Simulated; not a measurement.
# Angle-resolved view of the (100) face of fcc Ir (6-atom slab), part 2 of 3

How far below the vacuum do the levels of the (100) face of fcc Ir (6-atom slab) lie, and where along the normal do they sit?

DFT, PBE, plane-wave PAW, default files, scalar-relativistic (the session's first sound run).

So far, work function, upper face (eV): step 3 (relaxation) 5.58.

### 4. Layer-resolved bands, DOS and potential

The main run: bands along the zone's path, each state's share in the top and middle regions, the DOS and the planar potential.

Contents of input.yaml:

```yaml
crystal:
  lattice:
    - [2.7090675001, 0.0, 0.0]
    - [-2.7090675001, 2.7090675001, 0.0]
    - [0.0, 0.0, 23.578]
  atoms:
    - { symbol: Ir, position: [1.0, 1.0, 0.7026687621] }
    - { symbol: Ir, position: [1.0, 0.5, 0.6241728293] }
    - { symbol: Ir, position: [1.0, 1.0, 0.540622614] }
    - { symbol: Ir, position: [1.0, 0.5, 0.459377386] }
    - { symbol: Ir, position: [1.0, 1.0, 0.3758271707] }
    - { symbol: Ir, position: [1.0, 0.5, 0.2973312379] }
kpoints:
  mp_grid: { grid: [20, 20, 1] }
scf:
  occupations: { method: fermi_dirac, width: 0.05 }
  n_extra_bands: 8
hamiltonian:
  xc: pbe
  pseudopotentials: { kind: paw }
output:
  forces: true
  write_potential: true
  volumetric_format: []
  efg: { contact_densities: true }
  dos:
    projected: true
    de: 0.05
    e_range: [-30, 12]
    method: { smearing: { sigma: 0.15, scheme: gaussian } }
  eigenstates:
    kpoints:
      - [0.5, 0.0, 0.0]
      - [0.45833333, 0.0, 0.0]
      - [0.41666667, 0.0, 0.0]
      - [0.375, 0.0, 0.0]
      - [0.33333333, 0.0, 0.0]
      - [0.29166667, 0.0, 0.0]
      # [... 29 more points ...]
      - [0.05555556, 0.05555556, 0.0]
      - [0.02777778, 0.02777778, 0.0]
    e_range: [-8.0, 4.0]
    unfold:
      supercell_matrix: [[1, 0, 0], [0, 1, 0], [0, 0, 1]]
      layers:
        axis: 3
        edges: [0.127681, 0.417602, 0.417702, 0.582297, 0.582397, 0.872318]
```

On the command line:

```sh
$ dft run input.yaml --threads 2 --pin off --max-ram 6144MiB --backend cpu --events-out ev --progress --plain --runs-dir out
```

Numbers of over 12 decimals in the logs are rounded to 6 here.

Log:

```text
[...]
Crystal: 6 atoms, lattice volume = 173.040 Å³
Basis set: ecut = 420 eV, 3459 PW (Γ), exchange–correlation on 40×54×320 points (8 copies of the dense FFT grid, shifted against one another)
Bands: 59, of which v1, the nominal top of the filled ones, is band 51 counted from 1 (50 counted from 0)
Symmetry: 16 space group operations
[...]
k-points: 66 of 400
[...]
SCF iter   1: F=—  HF=-71609.307653 eV  |F-HF|=—  |Δ(HF+E_count)|=         —  Δρ=1.14e-2  dr2=3.45e0  ethr=1.77e-3  ⟨swp⟩=7.5  Hψ=15921  notcnv=0  defer=6
[...]
SCF iter   9: F=-71609.236229 eV  HF=-71609.236229 eV  |F-HF|=3.89e-8  |Δ(HF+E_count)|=   3.69e-7  Δρ=2.27e-6  dr2=1.83e-8  ethr=9.80e-11  ⟨swp⟩=15.7  Hψ=33776  notcnv=0
SCF 1 converged in 9 iterations: F = -71609.236229 eV  dr2 = 1.83e-8
[...]
SCF converged after 9 iterations
Free energy (F): -71609.236229 eV
[...]
Internal energy: -71609.189493 eV  (E = F + TS)
E sigma→0 (E₀):  -71609.212861 eV
Entropy (-TS):   -0.046735 eV (-7.789 meV/atom)
Fermi energy:    9.779040 eV
[...]
--- Forces (eV/Å), atoms counted from 1 ---
  atom   1  Ir    -0.00000000     0.00000000    -0.01224617
  atom   2  Ir     0.00000000     0.00000000     0.03804518
  atom   3  Ir     0.00000000    -0.00000000     0.38364079
  atom   4  Ir     0.00000000    -0.00000000    -0.38364079
  atom   5  Ir     0.00000000     0.00000000    -0.03804518
  atom   6  Ir    -0.00000000     0.00000000     0.01224617
  max |Σ_I F_I| component: 3.47e-17 eV/Å
[...]
atom   1  Ir V_zz =   +14.222819   η = 0.0000   by run symmetry: allowed
            electrostatic potential = -15779.730691 V   contact ρ = 11166133.680230 e/Å³
  atom   2  Ir V_zz =    -2.001867   η = 0.0000   by run symmetry: allowed
            electrostatic potential = -15779.059052 V   contact ρ = 11166126.854783 e/Å³
  atom   3  Ir V_zz =    +1.857122   η = 0.0000   by run symmetry: allowed
            electrostatic potential = -15779.158847 V   contact ρ = 11166121.378075 e/Å³
  atom   4  Ir V_zz =    +1.857122   η = 0.0000   by run symmetry: allowed
            electrostatic potential = -15779.158847 V   contact ρ = 11166121.378075 e/Å³
  atom   5  Ir V_zz =    -2.001867   η = 0.0000   by run symmetry: allowed
            electrostatic potential = -15779.059052 V   contact ρ = 11166126.854783 e/Å³
  atom   6  Ir V_zz =   +14.222819   η = 0.0000   by run symmetry: allowed
            electrostatic potential = -15779.730691 V   contact ρ = 11166133.680230 e/Å³
--- Band table (eV; the first three rows and the last of 66) ---
  k-point 0: bands = [... 47 lower, 8.8215, 9.0888, 9.1671, 9.1671, 9.5433, 10.2357, 10.3769, 10.3769, ... 4 higher]
  k-point 1: bands = [... 47 lower, 8.7623, 8.9864, 9.0712, 9.4961, 9.6896, 9.7996, 9.9983, 10.4604, ... 4 higher]
  k-point 2: bands = [... 47 lower, 8.5306, 8.7778, 8.9848, 9.2941, 9.4350, 9.7244, 9.8391, 10.3464, ... 4 higher]
  k-point 65: bands = [... 47 lower, 10.4672, 11.3037, 11.3037, 11.3950, 11.3950, 12.0011, 12.0011, 12.7516, ... 4 higher]
```

Wall time 32 s (2 threads of Arm Neoverse V1, shared host); peak memory 0.81 GiB.

Numbers from this step:

```yaml
free_energy: -71609.2362 eV
energy_at_zero_smearing: -71609.2129 eV
smearing_term_ts: 0.04674 eV
fermi_energy: 9.779 eV
share_of_occupied_states_in_no_projected_shell: 0.0208 of the occupied states in the window
dos_at_the_fermi_level: 5.671 states/eV/cell
work_function_upper_face: 5.576 eV
work_function_lower_face: 5.576 eV
```

A(k,E), total over k along the path and E. Zero: Fermi level.

Ten even steps from '0' (0.3 eV⁻¹) to '9' (7.6 eV⁻¹), each cell a mean:
```
362221366467653322784434764677
865334775436555744326335743475
376222324334223145424345353342
356334445554334345342433455533
028338775362673556335356754526
446843556822113148322566568221
525854556633001368632356575220
120986665633113472644355555331
011385334264884630275443433648
001055232355334500027842323553
102028666699767314411586667996
332245856989986541575678579999
013533333346886553126333333468
001533222355898521025732223558
003554211224225554444342112242
455492111121001444555511111210
244783100110001444344321001100
436736222211343477644442222123
557424411343110377763353123431
674112545531012434773126454210
543202264212443422113222642124
520010122122224000001112221232
```
Columns: k along the path (Å⁻¹) from 0 to 6.55 (not evenly spaced); rows upwards: E (eV) from -7.7 to 1.08.

A(k,E), top over k along the path and E. Zero: Fermi level.

Ten even steps from '_' (0.07 eV⁻¹) to '@' (2.93 eV⁻¹), each cell a mean:
```
::==::::::..--####==++****++::::::::++++------==%%**==******
##++==----==####++==--****++==++==--::..==----++**======##++
==##++::::::--::--::--==--::::..------::----====::==::--==--
--++++::--====--======--::--==----======::==------====++--::
__::@@----##****++--++..++++--++****====++--++****++--++::++
----**%%++--++==++##::::....--..==@@--::::++==++==++##::::..
==..==##++==**++****::--____..--**##**--::--==**++**++::--__
..::__%%**++++++==**::--__..::--**..++++----====++==**----__
__..__--**==::::--::##==**##==++::__..##++====--::----##==##
____..__**==::::::::**++--::--==______..##%%==::--::--**++--
..__..__::##++**++++%%@@######::..----....==##++++++++%%@@##
::::..::==++##--==%%++##%%%%++==--..--++==++****--++##**##%%
__..::==--::::----::--==####++--==--..::==::::::----::--++##
____..==::::::::::::==--++****==::..__::==++::::::::::----++
____--====::..__....::--....--++======--==----..__....::--..
========##..__..__..::..____..======++++++==..__..__..::____
::====**##--______....______..--====--==----::______....____
++==**++::**::....::....--------**##++----==--......::__::--
++++++--..--==....--==--....__::==++++++::::++--..::--==--..
++++--......++==++++::..__..::--::::====::....**==**++::..__
--::....__....++==..__::====--::....____::....::**--..__::==
--..____..____..__....::....::____________....__..__....::..
```
Columns: k along the path (Å⁻¹) from 0 to 6.55 (not evenly spaced); rows upwards: E (eV) from -7.7 to 1.08.

A(k,E), middle over k along the path and E. Zero: Fermi level.

Ten even steps from '0' (0.09 eV⁻¹) to '9' (3.93 eV⁻¹), each cell a mean:
```
251110112234332211672212122343
543101342012213633224111320121
134101113111001133102223231110
013211223422222032011211334322
003125553141451112001123422314
443412334511100012100344445111
314322222321000125211232233210
010654443222002242312233332210
011263233112553210242222321135
001023121212212200014322211121
101014333454223213311253235532
221113655688543431464446566875
001312222245654432125332223455
000222100244897410014521002448
001343211223223332222241112232
333261011111001222222311111110
022451000010000222113210000100
112632111100122243222211111012
125312100201000266541221002010
464112212120001323782122121200
543202232211111422113122322111
530000233111224000001112331122
```
Columns: k along the path (Å⁻¹) from 0 to 6.55 (not evenly spaced); rows upwards: E (eV) from -7.7 to 1.08.

Peaks of A(k,E) at the labelled points: for each region the eleven nearest the zero at most, each over 6 % of that point's highest, and the highest may be left out; weight and spread sum the levels within three half widths or 0.3 eV, so near peaks share levels. Peaks of the spectral function, the first 40 of 148 rows:

```csv
point,weight on,E (eV),A (1/eV),weight near the peak,rms spread of levels (eV)
"(½,0)",total,-5.82,6.926,2,0
"(½,0)",total,-5.1,6.603,2,0
"(½,0)",total,-3.34,6.452,2,0
"(½,0)",total,-1.46,7.336,4,0.128
"(½,0)",total,-1.22,7.336,4,0.128
"(½,0)",total,-0.06,6.766,2,0
"(½,0)",total,0.54,8.434,4,0.085
"(½,0)",total,0.68,8.435,4,0.085
"(½,0)",top,-5.82,2.802,0.816,0
"(½,0)",top,-5.1,2.168,0.653,0
"(½,0)",top,-3.34,1.997,0.618,0
"(½,0)",top,-1.46,2.717,1.273,0.125
"(½,0)",top,-1.22,1.968,1.273,0.125
"(½,0)",top,-0.06,3.024,0.913,0
"(½,0)",top,0.52,2.797,1.275,0.085
"(½,0)",top,0.68,2.61,1.275,0.085
"(½,0)",middle,-6.28,1.242,0.323,0
"(½,0)",middle,-5.82,1.321,0.367,0
"(½,0)",middle,-5.1,2.267,0.694,0
"(½,0)",middle,-3.34,2.454,0.763,0
"(½,0)",middle,-1.46,1.898,1.453,0.119
"(½,0)",middle,-1.22,3.396,1.453,0.119
"(½,0)",middle,-0.06,0.715,0.174,0
"(½,0)",middle,0.54,2.847,1.448,0.085
"(½,0)",middle,0.68,3.212,1.448,0.085
Γ,total,-2.96,7.712,3,0.077
Γ,total,-2.4,4.215,1,0
Γ,total,-2.02,7.159,2,0
Γ,total,-1.6,4.655,2,0.107
Γ,total,-1.4,4.948,3,0.177
Γ,total,-1.18,5.014,3,0.179
Γ,total,-0.96,5.095,3,0.199
Γ,total,-0.64,9.296,3,0.037
Γ,total,-0.24,4.172,1,0
Γ,total,0.6,8.487,4,0.134
Γ,total,0.94,7.003,3,0.084
Γ,top,-2.98,3.079,1.135,0.071
Γ,top,-2.4,1.067,0.226,0
Γ,top,-2.02,2.305,0.64,0
Γ,top,-1.6,2.003,0.821,0.105
```

The DOS has structure finer than the step of the table below, so its rows give means over 0.5 eV, whole bins alone (the curve runs from -12.5 to 0.925 eV). Peaks (eV: height): total -6.08: 8.12, -3.48: 11.7, -2.08: 8.50, 0.82: 8.96; Ir 5d -3.48: 10.8, -2.08: 7.88, -0.97: 7.34, 0.82: 8.45; Ir 6s -6.97: 1.40, -3.48: 0.542, -0.17: 0.441; Ir 6p* -3.48: 0.355, -2.48: 0.317, -2.08: 0.230, -0.97: 0.273.

* holds the states left over by the projection beside any projected weight of its own. The DOS by E, zero at the Fermi level; means over each step; values in states/eV/cell:

```csv
E (eV),total,Ir 5d,Ir 6s,Ir 6p*
-11.5,0,0,0,0
-11.0,0.00877,1.5e-5,0.00870,5.2e-5
-10.5,0.178,6.8e-4,0.176,0.00143
-10.0,0.243,0.00316,0.236,0.00311
-9.5,0.458,0.0138,0.436,0.00784
-9.0,0.564,0.0360,0.517,0.0113
-8.5,0.736,0.101,0.620,0.0158
-8.0,1.58,0.556,0.992,0.0273
-7.5,3.31,2.00,1.26,0.0408
-7.0,5.53,4.16,1.30,0.0614
-6.5,6.53,5.43,1.03,0.0776
-6.0,7.16,6.26,0.783,0.116
-5.5,5.04,4.65,0.281,0.117
-5.0,6.71,6.34,0.200,0.170
-4.5,6.31,5.82,0.337,0.156
-4.0,6.78,6.16,0.415,0.204
-3.5,10.1,9.33,0.511,0.307
-3.0,7.18,6.70,0.309,0.173
-2.5,7.13,6.53,0.343,0.262
-2.0,7.58,7.00,0.374,0.203
-1.5,6.65,6.13,0.337,0.182
-1.0,7.45,6.82,0.381,0.251
-0.5,7.41,6.79,0.395,0.231
0.0,6.16,5.64,0.367,0.152
0.5,8.01,7.49,0.354,0.167
```

This run's widths, added to any smearing of the DOS itself: Gaussian 0.45 eV, Lorentzian 0.1 eV plus 0.05 an eV of depth. Table of intensity by binding energy, zero at the Fermi level; values in % of the maximum within 13 eV:

```csv
binding energy (eV),21.2 eV,150 eV,250 eV,1486.7 eV,8047.8 eV
-1.0,2.01,2.06,2.14,2.00,2.01
-0.5,4.57,4.69,4.79,4.52,4.53
0.0,40.7,41.9,42.4,40.1,40.1
0.5,82.3,85.1,84.3,80.7,80.4
1.0,83.0,85.2,84.5,81.8,81.5
1.5,78.1,80.0,79.2,77.1,76.8
2.0,84.6,86.6,85.3,83.4,83.0
2.5,82.3,84.7,82.7,80.7,80.3
3.0,86.4,87.6,85.7,85.5,85.1
3.5,98.9,98.6,99.2,99.0,99.1
4.0,78.1,77.4,79.8,78.7,79.1
4.5,71.0,70.3,71.7,71.6,71.8
5.0,69.9,69.5,69.2,70.2,70.0
5.5,61.6,61.8,65.6,62.1,62.7
6.0,65.4,66.4,78.9,66.8,69.0
6.5,59.4,60.7,80.8,61.6,65.4
7.0,44.2,45.9,71.3,46.9,52.0
7.5,25.2,27.4,53.4,27.7,33.1
8.0,11.8,14.0,36.1,13.6,18.2
8.5,5.25,7.11,23.4,6.45,9.87
9.0,2.95,4.48,17.3,3.87,6.57
9.5,1.93,3.14,13.2,2.64,4.76
10.0,1.36,2.17,8.92,1.84,3.28
10.5,1.02,1.52,5.75,1.33,2.23
11.0,0.796,1.02,2.93,0.937,1.34
11.5,-,0.752,1.67,0.718,0.912
12.0,-,0.608,1.19,0.589,0.710
```

Maxima picked by a test of local sharpness, so broad peaks and shoulders can be missing; peaks within 0.45 eV of a curve's cut are left out. Valence peaks, by row:

```csv
photon energy (eV),binding energy (eV),height (% of the maximum within 13 eV),main shell,its share (%)
21.2,6.05,65.69,Ir 5d,99.33
21.2,3.4,100,Ir 5d,99.29
21.2,2.1,85.09,Ir 5d,99.3
21.2,0.8,84.18,Ir 5d,99.2
150,6.1,66.74,Ir 5d,95.24
150,3.4,100,Ir 5d,98.2
150,2.1,87.27,Ir 5d,98.2
150,0.8,86.63,Ir 5d,98.05
250,6.25,81.92,Ir 5d,66.4
250,3.45,100,Ir 5d,84.97
250,2.1,85.63,Ir 5d,85.3
250,0.8,85.65,Ir 5d,84.36
1487,6.1,67.16,Ir 5d,97.5
1487,3.4,100,Ir 5d,98.9
1487,2.1,83.81,Ir 5d,98.92
1487,0.85,82.76,Ir 5d,98.85
8048,6.1,69.76,Ir 5d,91.36
8048,3.45,100,Ir 5d,96.05
8048,2.1,83.36,Ir 5d,96.19
8048,0.85,82.43,Ir 5d,95.95
```

The planar mean, electrostatic potential oscillates, so the rows of the table below give means over windows of 1.92 Å about each position, cut where the curve ends. Its maxima inside the range that stand out by 2 % of the span (Å: eV): 8.0: -5.88, 9.9: -4.28, 11.8: -5.08, 13.7: -4.28, 15.6: -5.88. Its minima: 7.1: -20.5, 8.8: -21.2, 10.9: -20.9, 12.7: -20.9, 14.7: -21.2, 16.5: -20.5.

From the Fermi level. Table of planar mean, electrostatic potential by z; means over each step:

```csv
z (Å),"planar mean, electrostatic potential (eV)"
0.96,5.58
2.88,5.57
4.80,5.10
6.72,-11.3
8.64,-13.8
10.56,-13.3
12.48,-13.6
14.40,-13.4
16.32,-13.3
18.24,3.43
20.16,5.57
22.08,5.58
```

Shapes are the site's partial DOS without matrix elements, which overweights lines from ligand s bands. Intensity, Ir L-beta5 against emission energy less the core level's binding energy, zero at the Fermi level; read off at these points:

```csv
emission energy less the core level's binding energy (eV),"intensity, Ir L-beta5 (% of the unpolarised maximum)"
-12.00,15.7
-11.50,17.8
-11.00,20.3
-10.50,23.4
-10.00,27.1
-9.50,31.5
-9.00,36.8
-8.50,43.0
-8.00,50.0
-7.50,57.6
-7.00,65.3
-6.50,72.9
-6.00,79.9
-5.50,86.0
-5.00,91.2
-4.50,95.4
-4.00,98.3
-3.50,99.8
-3.28,100.0
-3.00,99.8
-2.50,98.1
-2.00,94.7
-1.50,89.7
-1.00,83.2
-0.50,75.2
0.00,66.4
0.50,57.4
1.00,49.0
```

Sums over each group's atoms; left-over states aren't shared out by site. Site centres, by row:

```csv
group,element,shell,occupied states,centre of occupied part (eV),centre up to the window's top (eV)
layer 1,Ir,6s,0.9874,-4.672,-4.157
layer 1,Ir,5d,7.852,-2.898,-2.437
layer 2,Ir,6s,0.9279,-6.595,-6.263
layer 2,Ir,5d,7.79,-3.932,-3.322
layer 3,Ir,6s,0.9474,-6.46,-6.255
layer 3,Ir,5d,7.816,-3.842,-3.265
middle,Ir,6s,0.9474,-6.46,-6.255
middle,Ir,5d,7.816,-3.842,-3.265
other layers,Ir,6s,1.915,-5.604,-5.147
other layers,Ir,5d,15.64,-3.413,-2.878
```

Shapes are the site's partial DOS without matrix elements, which overweights lines from ligand s bands. Emission peaks, by row:

```csv
line,energy (eV),height (%)
Ir L-beta5,-3.25,100
```

The spectra weight each projected shell by its atomic cross section (Dirac–Hartree–Slater) and angular factor, for linear light with the analyser at 0° from the polarisation. Broadening, on top of any smearing of the DOS itself: a Gaussian of 0.45 eV and a Lorentzian of 0.1 eV plus 0.05 times the binding energy (full widths), Fermi edge at 20 K. Each atom is damped by exp[−depth/(λ cos θ)], θ = 45° from the normal, λ from the universal curve. Curves are cut 10 eV under the photon energy, above any shell that the free atom's threshold puts out of reach, or at the lower edge of the window: 11.2 eV at 21.2 eV, 12.5 eV at 150 eV, 12.5 eV at 250 eV, 12.5 eV at 1486.7 eV and 12.5 eV at 8047.8 eV. A star in tables and legends marks shells that hold the states left over by the projection (2.1 % of the filled ones), a stand-in for orbitals that the files don't project on. Dipole terms alone, which is rough above 3 keV; no background, satellites or final-state effects.

Share of each shell in the spectrum's area (%), by photon energy:

```csv
shell,21.2 eV,150 eV,250 eV,1486.7 eV,8047.8 eV
Ir 6s,0.3,3.7,26.2,2.0,7.2
Ir 5d,99.2,96.2,73.0,97.8,92.4
```

Regions along c: top from 13.7 to 20.6 Å, middle from 9.8 to 13.7 Å.

States with weight above 0.08 nearest the zero at (½,0) of the zone, within the window kept, -8.0 to 1.2 eV (levels that the program groups as degenerate share a row):

```csv
E (eV),"weight, total","weight, top","weight, middle"
-6.88,2.00,0.70,0.60
-6.28,2.00,0.84,0.32
-5.82,2.00,0.82,0.37
-5.11,2.00,0.65,0.69
-3.35,2.00,0.62,0.76
-1.47,2.00,0.78,0.45
-1.21,2.00,0.50,1.00
-0.07,2.00,0.91,0.17
0.52,2.00,0.68,0.64
0.69,2.00,0.60,0.81
```

States with weight above 0.08 nearest the zero at Γ of the zone, within the window kept, -8.0 to 1.2 eV (levels that the program groups as degenerate share a row):

```csv
E (eV),"weight, total","weight, top","weight, middle"
-1.18,1.00,0.33,0.35
-0.96,1.00,0.23,0.55
-0.69,1.00,0.44,0.12
-0.61,2.00,0.56,0.89
-0.24,1.00,0.29,0.42
0.46,1.00,0.16,0.68
0.60,2.00,0.92,0.16
0.83,1.00,0.46,0.08
0.95,1.00,0.49,0.03
1.04,1.00,0.40,0.20
```

States with weight above 0.08 nearest the zero at (0,½) of the zone, within the window kept, -8.0 to 1.2 eV (levels that the program groups as degenerate share a row):

```csv
E (eV),"weight, total","weight, top","weight, middle"
-3.67,2.00,0.46,1.08
-3.41,2.00,0.92,0.16
-3.15,2.00,0.83,0.34
-2.40,2.00,0.68,0.64
-2.29,2.00,0.67,0.67
-0.60,2.00,0.47,1.06
-0.49,2.00,0.76,0.48
0.37,2.00,0.91,0.18
0.86,2.00,0.66,0.67
1.15,2.00,0.70,0.59
```

States with weight above 0.08 nearest the zero at (½,½) of the zone, within the window kept, -8.0 to 1.2 eV (levels that the program groups as degenerate share a row):

```csv
E (eV),"weight, total","weight, top","weight, middle"
-3.67,2.00,0.46,1.08
-3.41,2.00,0.92,0.16
-3.15,2.00,0.83,0.34
-2.40,2.00,0.68,0.64
-2.29,2.00,0.67,0.67
-0.60,2.00,0.47,1.06
-0.49,2.00,0.76,0.48
0.37,2.00,0.91,0.18
0.86,2.00,0.66,0.67
1.15,2.00,0.70,0.59
```

The largest force component on a free atom is 0.038 eV/Å, a little over the usual target of 0.03 eV/Å. At the Fermi level the DOS is 5.67 states/eV a cell, and on the broadened curves Ir 5d holds 91 % of the total there.

(Part 2 of 3 ends here.)

[Logs are printed without paths, hosts, clocks, repeated set-up lines and the standing remarks that a program may print on its own settings, such as how far it seeks lower states.]

[Hosts, paths, dates, database ids (printed as entryN), source tags and the programs' standing remarks are cut or masked in the printed files.]

[Maps of the electrostatic potential energy from the program leave out the sawtooth potential of an applied field or a dipole correction, so their vacuum need not be flat; work functions include it.]
